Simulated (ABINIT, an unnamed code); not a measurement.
# A GW chain in ABINIT: Li2HN (Imm2), part 3 of 3

Aim: the G0W0 gap of Li2HN (Imm2) on LDA, step by step.

ABINIT 10.8.3; LDA and many-body steps on it, plane waves. Known limits of the many-body steps: not at the basis limit; coarse k mesh.

So far. Step 3 (Bands along the symmetry lines): The gap is 2.659 eV, −0.001 eV from the run before at this level. Step 4 (Empty states on the mesh, 4×4×4 mesh, 39 bands): On this mesh the gap is 2.660 eV.

## Step 5: Screening, 4×4×4 mesh, 35 bands, screening to 119.7 eV

The RPA dielectric matrix is built and inverted for each q.

This step: RPA screening on LDA, plane waves, norm-conserving pseudopotentials.

run.abi reads:

```
acell 3*1.0 Angstrom
rprim 
  -1.773195000000 2.707375000000 1.727571000000
  1.773195000000 -2.707375000000 1.727571000000
  1.773195000000 2.707375000000 -1.727571000000
ntypat 3
znucl 3 1 7
natom 4
typat 1 1 2 3
xred 
  0.805913000000 0.522038000000 0.283875000000
  0.238163000000 0.522038000000 0.716125000000
  0.237489000000 0.237489000000 0.000000000000
  0.938435000000 0.938435000000 0.000000000000
pp_dirpath "pseudos"
pseudos "Li.upf, H.upf, N.upf"
ecut 36
ngkpt 4 4 4
nshiftk 1
shiftk 0 0 0
kptopt 1
chksymbreak 0
istwfk *1
occopt 1
irdwfk 1
optdriver 3
nband 35
ecuteps 4.4
inclvkb 2
awtr 1
symchi 1
indata_prefix "in"
outdata_prefix "out"
tmpdata_prefix "tmp"
```

Run with:

```bash
$ OMP_NUM_THREADS=1 mpirun -n 4 abinit run.abi > log
```

Numbers of over 12 decimals in the logs are rounded to 6 here.

Log:

```text
.Version 10.8.3 of ABINIT. v10.8.2 released Aug 2026.

 Symmetries : space group Im m 2 (# 44); Bravais oI (body-center ortho.)
[... echo of the input left out ...]
== DATASET  1 ==================================================================
-   mpi_nproc: 4, omp_nthreads: 1 (-1 if OMP is not activated)

--- !DatasetInfo
iteration_state: {dtset: 1, }
dimensions: {natom: 4, nkpt: 18, mband: 35, nsppol: 1, nspinor: 1, nspden: 1, mpw: 2332, }
cutoff_energies: {ecut:  36.0, pawecutdg:  -1.0, }
electrons: {nelect:   1.20000000E+01, charge:   0.00000000E+00, occopt:   1.00000000E+00, tsmear:   1.00000000E-02, }

 SCREENING: Calculation of the susceptibility and dielectric matrices

 Based on a program developped by R.W. Godby, V. Olevano, G. Onida, and L. Reining.
 Incorporated in ABINIT by V. Olevano, G.-M. Rignanese, and M. Torrent.
.Using double precision arithmetic ; gwpc =  8

[... cell and pseudopotentials left out ...]
--------------------------------------------------------------------------------

 ==== K-mesh for the wavefunctions ====
 Number of points in the irreducible wedge :    18
[... list of points left out ...]
 Together with  4 symmetry operations and time-reversal symmetry
 yields    64 points in the full Brillouin Zone.

 ==== Q-mesh for the screening function ====
 Number of points in the irreducible wedge :    18
[... list of points left out ...]
 Together with  4 symmetry operations and time-reversal symmetry
 yields    64 points in the full Brillouin Zone.

 setmesh: FFT mesh size selected  =    45x   45x   45
          total number of points  =        91125

 vcoul_init : cutoff-mode = AUXILIARY_FUNCTION
 q-points for optical limit:   1
     1)      0.000010    0.000020    0.000030

- screening: taking advantage of time-reversal symmetry
- Maximum band index for partially occupied states nbvw = 6
- Remaining bands to be divided among processors   nbcw = 29
- Number of bands treated by each node ~7

 Number of electrons calculated from density =   12.0000; Expected =   12.0000
 average of density, n =  0.053602
 r_s =    1.6453
 omega_plasma =   22.3330 [eV]

 calculating chi0 at frequencies [eV] :
  1    0.000000E+00    0.000000E+00
  2    0.000000E+00    2.233302E+01

--------------------------------------------------------------------------------
  q-point number  1        q = ( 0.000000, 0.000000, 0.000000) [r.l.u.]
--------------------------------------------------------------------------------
[... chi0 elements left out ...]
 For q-point:  0.000010 0.000020 0.000030
  dielectric constant =   3.5019
  dielectric constant without local fields =   3.9140

  Average fulfillment of the sum rule on Im[epsilon] for q-point    1 :     49.16  [%]
[... wings left out ...]
  q-point number  2        q = ( 0.250000, 0.000000, 0.000000) [r.l.u.]
--------------------------------------------------------------------------------
[... chi0 elements left out ...]
  Average fulfillment of the sum rule on Im[epsilon] for q-point    2 :     68.31  [%]

 [... 16 further q-points ...]
```

This step gave:

| Property | Result |
| --- | --- |
| ε∞ with local fields, on this mesh, along the program's q direction | 3.502 |
| the same without local fields | 3.914 |
| plasma frequency | 22.33 eV |
| plane waves in the screening matrix | 105 |

Local fields lower ε∞ by 11 %. On a Γ-centred mesh this coarse the value itself is usually too large, while a short band sum pulls it down.

## Step 6: Self-energy, 4×4×4 mesh, 35 bands, screening to 119.7 eV

The self-energy is evaluated for the states that the input lists, and the levels follow from it, in one-shot runs by the linearised quasiparticle equation.

This step: G0W0 on LDA, plane waves, norm-conserving pseudopotentials.

run.abi: that of step 5 with these lines changed.

```diff
@@ -25,8 +25,17 @@
 irdwfk 1
-optdriver 3
+optdriver 4
 nband 35
+gwcalctyp 0
+ecutsigx 36
+symsigma 1
+nkptgw 2
+kptgw 
+  0.0000000000 0.0000000000 0.0000000000
+  0.5000000000 0.5000000000 0.5000000000
+bdgw 
+  5 8
+  5 8
 ecuteps 4.4
-inclvkb 2
-awtr 1
-symchi 1
+irdscr 1
+ppmodel 1
 indata_prefix "in"
```

Log:

```text
.Version 10.8.3 of ABINIT. v10.8.2 released Aug 2026.

 Symmetries : space group Im m 2 (# 44); Bravais oI (body-center ortho.)
[... echo of the input left out ...]
== DATASET  1 ==================================================================
-   mpi_nproc: 4, omp_nthreads: 1 (-1 if OMP is not activated)

--- !DatasetInfo
iteration_state: {dtset: 1, }
dimensions: {natom: 4, nkpt: 18, mband: 35, nsppol: 1, nspinor: 1, nspden: 1, mpw: 2332, }
cutoff_energies: {ecut:  36.0, pawecutdg:  -1.0, }
electrons: {nelect:   1.20000000E+01, charge:   0.00000000E+00, occopt:   1.00000000E+00, tsmear:   1.00000000E-02, }

 SIGMA: Calculation of the GW corrections

 Based on a program developped by R.W. Godby, V. Olevano, G. Onida, and L. Reining.
 Incorporated in ABINIT by V. Olevano, G.-M. Rignanese, and M. Torrent.
.Using double precision arithmetic ; gwpc =  8

[... cell and pseudopotentials left out ...]
--------------------------------------------------------------------------------

 ==== K-mesh for the wavefunctions ====
 Number of points in the irreducible wedge :    18
[... list of points left out ...]
 Together with  4 symmetry operations and time-reversal symmetry
 yields    64 points in the full Brillouin Zone.

 ==== Q-mesh for screening function ====
 Number of points in the irreducible wedge :    18
[... list of points left out ...]
 Together with  4 symmetry operations and time-reversal symmetry
 yields    64 points in the full Brillouin Zone.

 vcoul_init : cutoff-mode = AUXILIARY_FUNCTION
 q-points for optical limit:   1
     1)      0.000010    0.000020    0.000030
 setmesh: FFT mesh size selected  =    45x   45x   45
          total number of points  =        91125

 Number of electrons calculated from density =   12.0000; Expected =   12.0000
 average of density, n =  0.053602
 r_s =    1.6453
 omega_plasma =   22.3330 [eV]

 === KS Band Gaps ===
  >>>> For spin  1
   Minimum direct gap =   2.8514 [eV], located at k-point      :   0.0000  0.0000  0.0000
   Fundamental gap    =   2.6601 [eV], Top of valence bands at :   0.0000  0.0000  0.0000
                                       Bottom of conduction at :   0.5000  0.5000  0.5000
 SIGMA fundamental parameters:
 PLASMON POLE MODEL  1
 number of plane-waves for SigmaX                 2309
 number of plane-waves for SigmaC and W            105
 number of plane-waves for wavefunctions          2309
 number of bands                                    35
 number of independent spin polarizations            1
 number of spinorial components                      1
 number of k-points in IBZ                          18
 number of q-points in IBZ                          18
 number of symmetry operations                       4
 number of k-points in BZ                           64
 number of q-points in BZ                           64
 number of frequencies for dSigma/dE                 9
 frequency step for dSigma/dE [eV]                0.25
 number of omega for Sigma on real axis              0
 max omega for Sigma on real axis  [eV]           0.00
 zcut for avoiding poles [eV]                     0.10

 EPSILON^-1 parameters (SCR file):
 dimension of the eps^-1 matrix on file            105
 dimension of the eps^-1 matrix used               105
 number of plane-waves for wavefunctions          2309
 number of bands                                    35
 number of q-points in IBZ                          18
 number of frequencies                               2
 number of real frequencies                          1
 number of imag frequencies                          1

 matrix elements of self-energy operator (all in [eV])

 Perturbative Calculation

--- !SelfEnergy_ee
iteration_state: {dtset: 1, }
kpoint     : [   0.000,    0.000,    0.000, ]
spin       : 1
KS_gap     :    2.851
QP_gap     :    4.540
Delta_QP_KS:    1.689
data: !SigmaeeData |
     Band     E0 <VxcDFT>   SigX SigC(E0)      Z dSigC/dE  Sig(E)    E-E0       E
        5   1.125 -15.927 -19.855   3.254   0.775  -0.290 -16.449  -0.522   0.603
        6   1.154 -15.926 -20.013   3.386   0.773  -0.293 -16.468  -0.542   0.612
        7   4.005 -10.745  -6.080  -3.263   0.819  -0.221  -9.598   1.147   5.152
        8   8.172  -9.922  -4.414  -3.598   0.829  -0.207  -8.340   1.582   9.754

--- !SelfEnergy_ee
iteration_state: {dtset: 1, }
kpoint     : [   0.500,    0.500,    0.500, ]
spin       : 1
KS_gap     :    3.971
QP_gap     :    5.879
Delta_QP_KS:    1.909
data: !SigmaeeData |
     Band     E0 <VxcDFT>   SigX SigC(E0)      Z dSigC/dE  Sig(E)    E-E0       E
        5  -0.879 -13.816 -18.474   3.392   0.772  -0.295 -14.793  -0.977  -1.856
        6  -0.157 -14.278 -18.628   3.393   0.772  -0.296 -15.017  -0.738  -0.895
        7   3.814  -9.280  -4.611  -3.257   0.829  -0.207  -8.110   1.170   4.984
        8   9.549 -10.723  -4.975  -3.854   0.815  -0.228  -9.180   1.543  11.092

== END DATASET(S) ==============================================================
================================================================================

 -outvars: echo values of variables after computation  --------
           etotal      0.0000000000E+00
            nband          35
             nkpt          18
          spgroup          44
 [... the other variables as echoed above ...]

 Calculation completed.
```

Numbers from this step:

| Property | Result |
| --- | --- |
| G0W0 gap on the points computed | 4.372 eV |
| starting gap on the mesh | 2.660 eV |
| k of the valence top | 0, 0, 0 |
| k of the conduction bottom | 0.5, 0.5, 0.5 |
| Z at the valence top | 0.773 |
| Z at the conduction bottom | 0.829 |
| least direct G0W0 gap on the computed points | 4.54 eV |

The gap on the mesh goes from 2.66 eV to 4.37 eV, a correction of +1.71 eV.

Limits: finite bands, cutoff and mesh; coarse k mesh. v1 is the top filled band, c1 the lowest empty one. The levels before and after the correction (eV, zero at the valence-band top of each column):

```
           conduction bottom  valence top
Kohn-Sham               2.66         0.00
     G0W0               4.37         0.00
```

|  | level | energy (eV) |
| --- | --- | --- |
| Kohn-Sham | Γ v2 | -0.029 |
| Kohn-Sham | Γ v1 | 0.000 |
| Kohn-Sham | Γ c1 | 2.851 |
| Kohn-Sham | Γ c2 | 7.018 |
| Kohn-Sham | (0.5 0.5 0.5) v2 | -2.033 |
| Kohn-Sham | (0.5 0.5 0.5) v1 | -1.311 |
| Kohn-Sham | (0.5 0.5 0.5) c1 | 2.660 |
| Kohn-Sham | (0.5 0.5 0.5) c2 | 8.395 |
| G0W0 | Γ v2 | -0.009 |
| G0W0 | Γ v1 | 0.000 |
| G0W0 | Γ c1 | 4.540 |
| G0W0 | Γ c2 | 9.142 |
| G0W0 | (0.5 0.5 0.5) v2 | -2.468 |
| G0W0 | (0.5 0.5 0.5) v1 | -1.507 |
| G0W0 | (0.5 0.5 0.5) c1 | 4.372 |
| G0W0 | (0.5 0.5 0.5) c2 | 10.480 |

## Step 8: What came out

| Quantity | Value |
| --- | --- |
| LDA gap | 2.66 eV, indirect |
| G0W0 gap on the mesh | 4.37 eV |
| GW settings | 4×4×4 mesh, 35 bands, screening to 119.7 eV, Godby-Needs plasmon pole |
| known limits | not at the basis limit; coarse k mesh |

In words: G0W0 moves the gap on the mesh from 2.66 eV to 4.37 eV (+1.71 eV), with Z of 0.77 and 0.83 at the edges. Local fields lower the RPA ε∞ on this mesh from 3.91 to 3.50; a Γ-centred mesh this coarse tends to raise both, most where the direct gap is narrow, while a short band sum lowers them. Only 2 of the mesh's irreducible points were corrected, so a valley elsewhere could overtake. The dearest step here is «screening». Bands and cutoff are finite, so the gap is not at the basis limit. The miss can reach some tenths of an eV and take either sign; the mesh is an error of its own. In the G0W0 run levels were corrected at 2 k points alone, so a gap called «on the mesh» is the least over those, and an edge elsewhere would be missed. The 4×4×4 mesh is coarse for this cell, which bears on the long-range parts of exchange and screening.

[Paths, hosts, dates, memory and timing lines, banners, echoed tables and standing remarks are left out of the program output.]

[Logs are printed without paths, hosts, clocks, repeated set-up lines and the standing remarks that a program may print on its own settings, such as how far it seeks lower states.]

[Runs of the session that timed out or met a known fault of the program may be left out.]

[Hosts, paths, dates, database ids (printed as entryN), source tags and the programs' standing remarks are cut or masked in the printed files.]

[G0W0 gaps are taken among the corrected bands and points alone; a level outside them can change the order at an edge.]

[Where the unnamed code stands beside ABINIT at settings called matched, ABINIT's density can come from a denser mesh and the files from another edition; pairs whose starting gaps differed by over 0.03 eV were left out, so agreement reads better than it is.]
